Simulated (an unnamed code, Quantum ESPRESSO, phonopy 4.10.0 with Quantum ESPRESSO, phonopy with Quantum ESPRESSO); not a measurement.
# NaI (Fm-3m): converging finite-displacement phonons

Wanted: convergence of finite-displacement phonons of NaI (Fm-3m).

Calculated with Quantum ESPRESSO 7.5; DFT PBE, scalar-relativistic, plane waves, JTH PAW pseudopotentials (first level).

## (1) Starting point

The structure is cubic, space group Fm-3m (No. 225). Conventional cell: a = 6.473 Å, b = 6.473 Å, c = 6.473 Å, α = 90.00°, β = 90.00°, γ = 90.00°. Na has 6 I at 3.24 Å nearest. Nearest to I lie 6 Na at 3.24 Å. Farther neighbours and most contacts between anions are not listed.

## (2) A first look

A cheap run with smearing and empty bands tells whether the crystal has a gap, which sets the smearing width and the k meshes later on.

This step: DFT PBE, scalar-relativistic, plane waves, PAW (unnamed code).

input.yaml reads:

```yaml
crystal:
  lattice:
    - [-3.2364, 0.0, 3.2364]
    - [0.0, 3.2364, 3.2364]
    - [-3.2364, 3.2364, 0.0]
  atoms:
    - { symbol: Na, position: [0.0, 0.0, 0.0] }
    - { symbol: I, position: [0.5, 0.5, 0.5] }
kpoints:
  mp_grid: { grid: [6, 6, 6] }
hamiltonian:
  xc: pbe
scf:
  occupations: { method: gaussian, width: 0.1 }
output:
  forces: true
  stress: true
  eigenvalues: true
```

The run is started by

```bash
dft run input.yaml --threads 2 --pin off --max-ram 5120MiB --backend cpu --events-out ev --progress --plain --runs-dir out
```

Then come: relaxing the cell, Quantum ESPRESSO PBE; forces on displaced atoms, cutoff 65 Ry; force constants by phonopy, cutoff 65 Ry; displaced cells, cutoff 20 Ry; from forces to phonons, cutoff 20 Ry; side by side: Quantum ESPRESSO PBE JTH PAW 65 (own cell) and Quantum ESPRESSO PBE JTH PAW 20; forces on displaced atoms, cutoff 30 Ry; from forces to phonons, cutoff 30 Ry; side by side: Quantum ESPRESSO PBE JTH PAW 65 (own cell) and Quantum ESPRESSO PBE JTH PAW 30; forces on displaced atoms, cutoff 40 Ry; force constants by phonopy, cutoff 40 Ry; the two compared: Quantum ESPRESSO PBE JTH PAW 65 (own cell) and Quantum ESPRESSO PBE JTH PAW 40; forces on displaced atoms, cutoff 50 Ry; from forces to phonons, cutoff 50 Ry; the two compared: Quantum ESPRESSO PBE JTH PAW 65 (own cell) and Quantum ESPRESSO PBE JTH PAW 50; all levels side by side. Settings of the main run: X PBE, P JTH PAW, cutoff 65 Ry, smearing width 0.002 Ry, 6×6×6 k-mesh, own relaxed cell on, 1×1×1 supercell, displacement 0.02 Å, n displaced cells 2.

What does the calculation give for the highest and lowest optical mode, Quantum ESPRESSO PBE JTH PAW 65 (own cell); and highest optical zone-centre mode (first level)?

2 atoms give 6 modes, of which three are translations at zero and 3 are optical. In the optical mode the centre of mass rests, so Na takes the share M(I)/(M(Na) + M(I)) = 85 % of the kinetic energy. No other member stays within 1 cm⁻¹ of the first run.

- highest and lowest optical mode, Quantum ESPRESSO PBE JTH PAW 65 (own cell): 104 and 104 cm⁻¹
- highest and lowest optical mode, Quantum ESPRESSO PBE JTH PAW 20: 114 and 114 cm⁻¹
- highest and lowest optical mode, Quantum ESPRESSO PBE JTH PAW 30: 98 and 98 cm⁻¹
- highest and lowest optical mode, Quantum ESPRESSO PBE JTH PAW 40: 100 and 100 cm⁻¹
- highest and lowest optical mode, Quantum ESPRESSO PBE JTH PAW 50: 103 and 103 cm⁻¹
- highest optical zone-centre mode (no LO-TO term) (first level): 104.3 cm⁻¹

With Quantum ESPRESSO PBE the optical modes of NaI at the zone centre lie at 104 cm⁻¹, so it is stable at Γ. Without the LO-TO term the highest polar mode is the transverse one. No row of the table has an imaginary mode at the zone centre; other wavevectors were not solved. Against the first run, Quantum ESPRESSO PBE JTH PAW 50 comes nearest (1.5 cm⁻¹ at most) and Quantum ESPRESSO PBE JTH PAW 20 is farthest (10.1 cm⁻¹). The first run is the reference of this series, not a converged limit; all members share its relaxed cell. These are harmonic frequencies at zero temperature: anharmonic shifts and linewidths and thermal expansion are left out. Spin-orbit coupling is left out, which can matter for the heavy elements here.

Wall times in the study that this comes from, which may hold more runs than are used here (PBE, NaI, 2 atoms, k-mesh 6×6×6), all on 2 threads of Arm Neoverse N1, shared host:

| program | run | cutoff | supercell | runs | wall time |
| --- | --- | --- | --- | --- | --- |
| unnamed code | SCF | 420 eV | – | 1 | 1.4 s |

[Host names and launcher messages were left out of these logs when they were recorded.]

[Logs are printed without paths, hosts, clocks, repeated set-up lines and the standing remarks that a program may print on its own settings, such as how far it seeks lower states.]

[Hosts, paths, dates, database ids (printed as entryN), source tags and the programs' standing remarks are cut or masked in the printed files.]
